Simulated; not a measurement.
# SnSe2 (model structure): what the settings do to the optical spectrum

How far do the settings move the optical read-outs of SnSe2 (model structure)? The cell was made here by substitution or stacking, whether or not such a phase is known.

Calculated with an electronic-structure code; DFT, PBE, plane-wave PAW, default files, scalar-relativistic, independent-particle optical response without local fields.

### Step 1. Set-up

The cell holds 3 atoms: 1 Sn and 2 Se. Cell: a = 3.369 Å, b = 3.369 Å, c = 29.639 Å, α = 90.0°, β = 90.0°, γ = 120.0°. All Ti replaced by Sn in a single layer of TiSe2. Vacuum lies along c. The height across the vacuum is the one that the program set for its solve, not the one typed.

### Step 2. Relaxation

The structure was built or cut out here, so it is relaxed before any spectrum is computed.

This step: DFT, PBE, plane-wave PAW, default files, scalar-relativistic, relaxation.

Input file input.yaml:

```yaml
crystal:
  lattice:
    - [3.368924, 0.0, 0.0]
    - [-1.684462, 2.91757377, 0.0]
    - [0.0, 0.0, 19.0644416]
  atoms:
    - { symbol: Sn, position: [0.33333333, 0.66666667, 0.5] }
    - { symbol: Se, position: [0.0, 0.0, 0.5765731] }
    - { symbol: Se, position: [0.66666667, 0.33333333, 0.4234269] }
  periodic: [true, true, false]
kpoints:
  mp_grid: { grid: [9, 9, 1] }
scf:
  occupations: { method: fermi_dirac, width: 0.05 }
hamiltonian:
  xc: pbe
  pseudopotentials: { kind: paw }
output:
  forces: true
  stress: true
relax:
  f_tol: 0.02
  max_steps: 50
  cell: {}
```

The run is started by

```
$ dft run input.yaml --threads 4 --pin off --max-ram 8192MiB --backend cpu --events-out ev --progress --plain --runs-dir out
```

Numbers of over 12 decimals in the logs are rounded to 6 here.

The log of the run:

```text
[...]
F+E_penalty+E_count = -16963.38518681 eV   max|allowed force component| = 1.233e-2 eV/Å   (the final SCF, on the basis selected at the relaxed cell)
  cell:  # Å, volume = 384.3045 Å³
    - [3.869354, 0.0, 0]
    - [-1.934677, 3.350959, 0]
    - [0, 0, 29.639294]
  atoms:
    - { symbol: Sn, position: [0.333333, 0.666667, 0.321608] }
    - { symbol: Se, position: [-5.186588599962572e-18, 0, 0.375459] }
    - { symbol: Se, position: [0.666667, 0.333333, 0.267756] }
[key lines of the parts left out:]
SCF converged after 7 iterations
Free energy (F): -16963.385187 eV
Fermi energy:    -5.618179 eV
P = ½ c Tr σ = -0.0357 N/m
```

Elapsed: 21 s, on 4 threads of AMD EPYC 7R43, shared host; peak memory 0.79 GiB; 71 s of CPU time.

With the open boundary the program solves in a cell lengthened to 29.6 Å along the normal; volumes below are of that cell.

Relaxation path:

```
step  energy less that of the first step (eV)  largest force component (eV/Å)  volume (Å³)
   1                                   0.0000                          5.2534       291.33
   2                                  -1.7176                          1.1539       302.74
   3                                  -2.4598                          0.6057       332.84
   4                                  -2.7827                          0.1566       363.89
   5                                  -2.8232                          0.0264       378.54
   6                                  -2.8246                          0.0011       382.03
  7*                                  -2.8369                          0.0030       382.03
   8                                  -2.8373                          0.0217       383.91
   9                                  -2.8373                          0.0123       384.30
 10*                                  -2.8374                          0.0123       384.30
```

Relaxation steps marked * repeat the geometry before them on a plane-wave basis chosen anew for their cell, so energy and pressure can jump there.

The run keeps the 12 symmetry operations that it works with, so distortions that break them were not tested.

```
cell as run  before  after   change
      a (Å)   3.369  3.869  +14.9 %
      b (Å)   3.369  3.869  +14.9 %
```

The atoms that moved most (Å, along periodic axes as changes of fractional coordinates times the final cell, across vacuum about the mean position):

```
atom     dx     dy      dz  length
 Se2  0.000  0.000   0.136   0.136
 Se3  0.000  0.000  -0.136   0.136
```

Final coordinates:

```xyz
3
Lattice="3.8694 0.0000 0.0000 -1.9347 3.3510 0.0000 0.0000 0.0000 29.6393" Properties=species:S:1:pos:R:3
Sn    0.0000    2.2340    9.5322
Se    0.0000    0.0000   11.1283
Se    1.9347    1.1170    7.9361
```

The relaxation ends with a largest force component of 0.012 eV/Å.

### Step 3. Spectrum

With the density converged, the vertical transitions are summed over the zone.

This step: DFT, PBE, plane-wave PAW, default files, scalar-relativistic, independent-particle optical response without local fields.

Input file input.yaml:

```yaml
crystal:
  lattice:
    - [3.8693540895, 0.0, 0.0]
    - [-1.9346770448, 3.3509589378, 0.0]
    - [0.0, 0.0, 18.19]
  atoms:
    - { symbol: Sn, position: [0.3333333333, 0.6666666667, 0.5] }
    - { symbol: Se, position: [0.0, 0.0, 0.5877472583] }
    - { symbol: Se, position: [0.6666666667, 0.3333333333, 0.4122527417] }
kpoints:
  mp_grid: { grid: [8, 8, 1] }
scf:
  occupations: { method: fixed }
hamiltonian:
  xc: pbe
  pseudopotentials: { kind: paw }
output:
  optics:
    e_range: [0, 20]
    de: 0.05
    sigma: 0.1
    nscf_kmesh: { grid: [15, 15, 1] }
    bands: { spectra_wanted_up_to: 20 }
```

The log of the run:

```text
[...]
Crystal: 3 atoms, lattice volume = 235.852 Å³
Basis set: ecut = 420 eV, 4645 PW (Γ)
Bands: 28, of which v1, the nominal top of the filled ones, is band 23 counted from 1 (22 counted from 0)
[...]
k-points: 10 of 64
[...]
SCF 1 converged in 9 iterations: F = -16963.384309 eV  dr2 = 7.18e-12
[...]
SCF converged after 9 iterations
Free energy (F): -16963.384309 eV
[...]
Fermi energy:    -1.449985 eV
[...]
(head of the table of spectra)
# eps_inf(xx yy zz) = 4.679034 4.679034 3.402684
# eps_inf_bands = all
# eps_inf_summed_bands(xx yy zz) = 4.658416 4.658416 3.382031
# eps_inf_completed(xx yy zz) = 4.679034 4.679034 3.402684
# k_sum = mesh_cells
# eps2_relative_error = 0.0005
# eps_inf_relative_error = 0.0039
# f_sum_n_eff(xx yy zz) = 21.120564 21.120564 21.082270 of n_electrons = 46.000000
# f_sum_n_eff_momentum_only(xx yy zz) = 17.133955 17.133955 17.047670
# n_bands = 97
# n_bands_set_by = photon_energy
# valid_up_to_ev = 26.774202
# evaluated_top_ev = 76.600000
# all_electron_strengths = true
# band_completion = completed
# lanczos_steps = 5
# wanted_up_to_ev = 20.000000
# change_inside_cells = 0.0003 (estimated)
```

Run time: 36 s. Hardware: 4 threads; peak memory 1.4 GiB.

This step gave:

- static polarisability along x: 5.325 Å
- onset (0.5 % absorbance, or the direct gap if higher): 1.358 eV
- strongest absorbance peak: 4.442 eV
- peak absorbance: 24.20 %
- least direct gap on the mesh: 1.116 eV
- bands summed: 97
- spectra valid up to: 26.77 eV
- program's estimate of the k-sum error in Im epsilon: 0.05 %
- electrons in the f-sum: 21.12

The absorbance of the free sheet, E ∥ x or y has structure finer than the step of the table below, so its rows give means over 0.5 eV, whole bins alone (the curve runs from 0 to 20 eV). Peaks (eV: height): 3.30: 21.6, 4.45: 24.2, 5.65: 16.9, 6.05: 17.2, 8.40: 13.1.

Table of absorbance of the free sheet, E ∥ x or y by photon energy; means over each step:

```
photon energy (eV)  absorbance of the free sheet, E ∥ x or y (%)
               0.5                                             0
               1.0                                        0.0660
               1.5                                         0.898
               2.0                                          3.32
               2.5                                          5.35
               3.0                                          12.6
               3.5                                          14.3
               4.0                                          13.0
               4.5                                          19.7
               5.0                                          14.6
               5.5                                          13.6
               6.0                                          14.9
               6.5                                          9.34
               7.0                                          5.78
               7.5                                          4.87
               8.0                                          8.77
               8.5                                          12.0
               9.0                                          8.12
               9.5                                          6.57
              10.0                                          4.72
              10.5                                          4.37
              11.0                                          5.90
              11.5                                          5.04
              12.0                                          4.19
              12.5                                          4.05
              13.0                                          3.62
              13.5                                          3.70
              14.0                                          2.90
              14.5                                          2.62
              15.0                                          2.62
              15.5                                          1.97
              16.0                                          1.60
              16.5                                          1.65
              17.0                                          2.10
              17.5                                          1.56
              18.0                                          1.52
              18.5                                          1.30
              19.0                                          1.17
              19.5                                          1.42
```

### Step 4. Line width, 0.03 eV

Only the lines' width or shape changes, not the transitions.

input.yaml: that of step 3 with these lines changed.

```diff
@@ -20,3 +20,3 @@
     de: 0.05
-    sigma: 0.1
+    sigma: 0.03
     nscf_kmesh: { grid: [15, 15, 1] }
```

The log of the run:

```text
[...]
Crystal: 3 atoms, lattice volume = 235.852 Å³
Basis set: ecut = 420 eV, 4645 PW (Γ)
Bands: 28, of which v1, the nominal top of the filled ones, is band 23 counted from 1 (22 counted from 0)
[...]
k-points: 10 of 64
[...]
SCF 1 converged in 9 iterations: F = -16963.384309 eV  dr2 = 7.18e-12
[...]
SCF converged after 9 iterations
Free energy (F): -16963.384309 eV
[...]
Fermi energy:    -1.449985 eV
[...]
(head of the table of spectra)
# eps_inf(xx yy zz) = 4.677435 4.677435 3.402209
# eps_inf_bands = all
# eps_inf_summed_bands(xx yy zz) = 4.656262 4.656262 3.380975
# eps_inf_completed(xx yy zz) = 4.677435 4.677435 3.402209
# k_sum = mesh_cells
# eps2_relative_error = 0.0011
# eps_inf_relative_error = 0.0039
# f_sum_n_eff(xx yy zz) = 20.924693 20.924693 20.866956 of n_electrons = 46.000000
# f_sum_n_eff_momentum_only(xx yy zz) = 17.073202 17.073202 16.990541
# n_bands = 95
# n_bands_set_by = photon_energy
# valid_up_to_ev = 26.248922
# evaluated_top_ev = 75.950000
# all_electron_strengths = true
# band_completion = completed
# lanczos_steps = 5
# wanted_up_to_ev = 20.000000
# change_inside_cells = 0.0004 (estimated)
```

The job ended after 37 s (4 threads; peak memory 1.4 GiB).

Read-outs, printed or worked out from the files:

| Property | Result |
| --- | --- |
| static polarisability along x | 5.323 Å |
| onset (0.5 % absorbance, or the direct gap if higher) | 1.360 eV |
| strongest absorbance peak | 4.417 eV |
| peak absorbance | 29.84 % |
| bands summed | 95 |
| spectra valid up to | 26.25 eV |
| program's estimate of the k-sum error in Im epsilon | 0.11 % |
| electrons in the f-sum | 20.92 |

The absorbance of the free sheet has structure finer than the step of the table below, so its rows give means over 0.5 eV, whole bins alone (the curve runs from 0 to 20 eV). Peaks (eV: height): base run 3.30: 21.6, 4.45: 24.2, 5.65: 16.9, 6.05: 17.2, 8.40: 13.1; line width, 0.03 eV 3.30: 27.3, 4.40: 29.0, 5.65: 19.6, 6.05: 22.3, 6.30: 18.6, 8.40: 13.7.

The runs together. The absorbance of the free sheet by photon energy; means over each step:

```
photon energy (eV)  base run (%)  line width, 0.03 eV (%)
               0.5             0                        0
               1.0        0.0660                   0.0606
               1.5         0.898                    0.901
               2.0          3.32                     3.30
               2.5          5.35                     5.38
               3.0          12.6                     12.3
               3.5          14.3                     14.3
               4.0          13.0                     13.0
               4.5          19.7                     19.6
               5.0          14.6                     14.6
               5.5          13.6                     13.6
               6.0          14.9                     14.4
               6.5          9.34                     9.40
               7.0          5.78                     5.77
               7.5          4.87                     4.86
               8.0          8.77                     8.75
               8.5          12.0                     12.0
               9.0          8.12                     8.09
               9.5          6.57                     6.57
              10.0          4.72                     4.71
              10.5          4.37                     4.32
              11.0          5.90                     5.92
              11.5          5.04                     5.04
              12.0          4.19                     4.18
              12.5          4.05                     4.07
              13.0          3.62                     3.57
              13.5          3.70                     3.76
              14.0          2.90                     2.89
              14.5          2.62                     2.61
              15.0          2.62                     2.62
              15.5          1.97                     1.96
              16.0          1.60                     1.59
              16.5          1.65                     1.63
              17.0          2.10                     2.14
              17.5          1.56                     1.54
              18.0          1.52                     1.52
              18.5          1.30                     1.30
              19.0          1.17                     1.16
              19.5          1.42                     1.42
```

The static polarisability hardly moves (5.325 to 5.323 Å), the least direct gap stays at 1.12 eV, the onset stays at 1.36 eV and the strongest peak goes from 4.44 to 4.42 eV, at about the same cost.

### Step 5. What came out

```json
{
  "static polarisability along x": "5.33 Å",
  "onset (0.5 % absorbance, or the direct gap if higher)": "1.36 eV",
  "strongest absorbance peak": "4.44 eV",
  "peak absorbance": "24.2 %"
}
```

The static polarisability changes by under 1 % in “line width, 0.03 eV”. In the base run the highest peak of the absorbance is 24.2 % of normally incident light, at 4.44 eV (E ∥ x, up to 20 eV). Excitons and phonon-assisted transitions are missing, and so are local fields; PBE gaps are as a rule too small, which pulls the onset down and the polarisability up. In the base run ε includes the program's bounded estimate of what the bands above those summed add. Spin-orbit coupling is left out although heavy atoms are present. In the base run the cell is 18.2 Å high, and the in-plane polarisability is (ε − 1) times that height over 4π; a run in another cell uses its own height.

[Logs are printed without paths, hosts, clocks, repeated set-up lines and the standing remarks that a program may print on its own settings, such as how far it seeks lower states.]

[Hosts, paths, dates, database ids (printed as entryN), source tags and the programs' standing remarks are cut or masked in the printed files.]
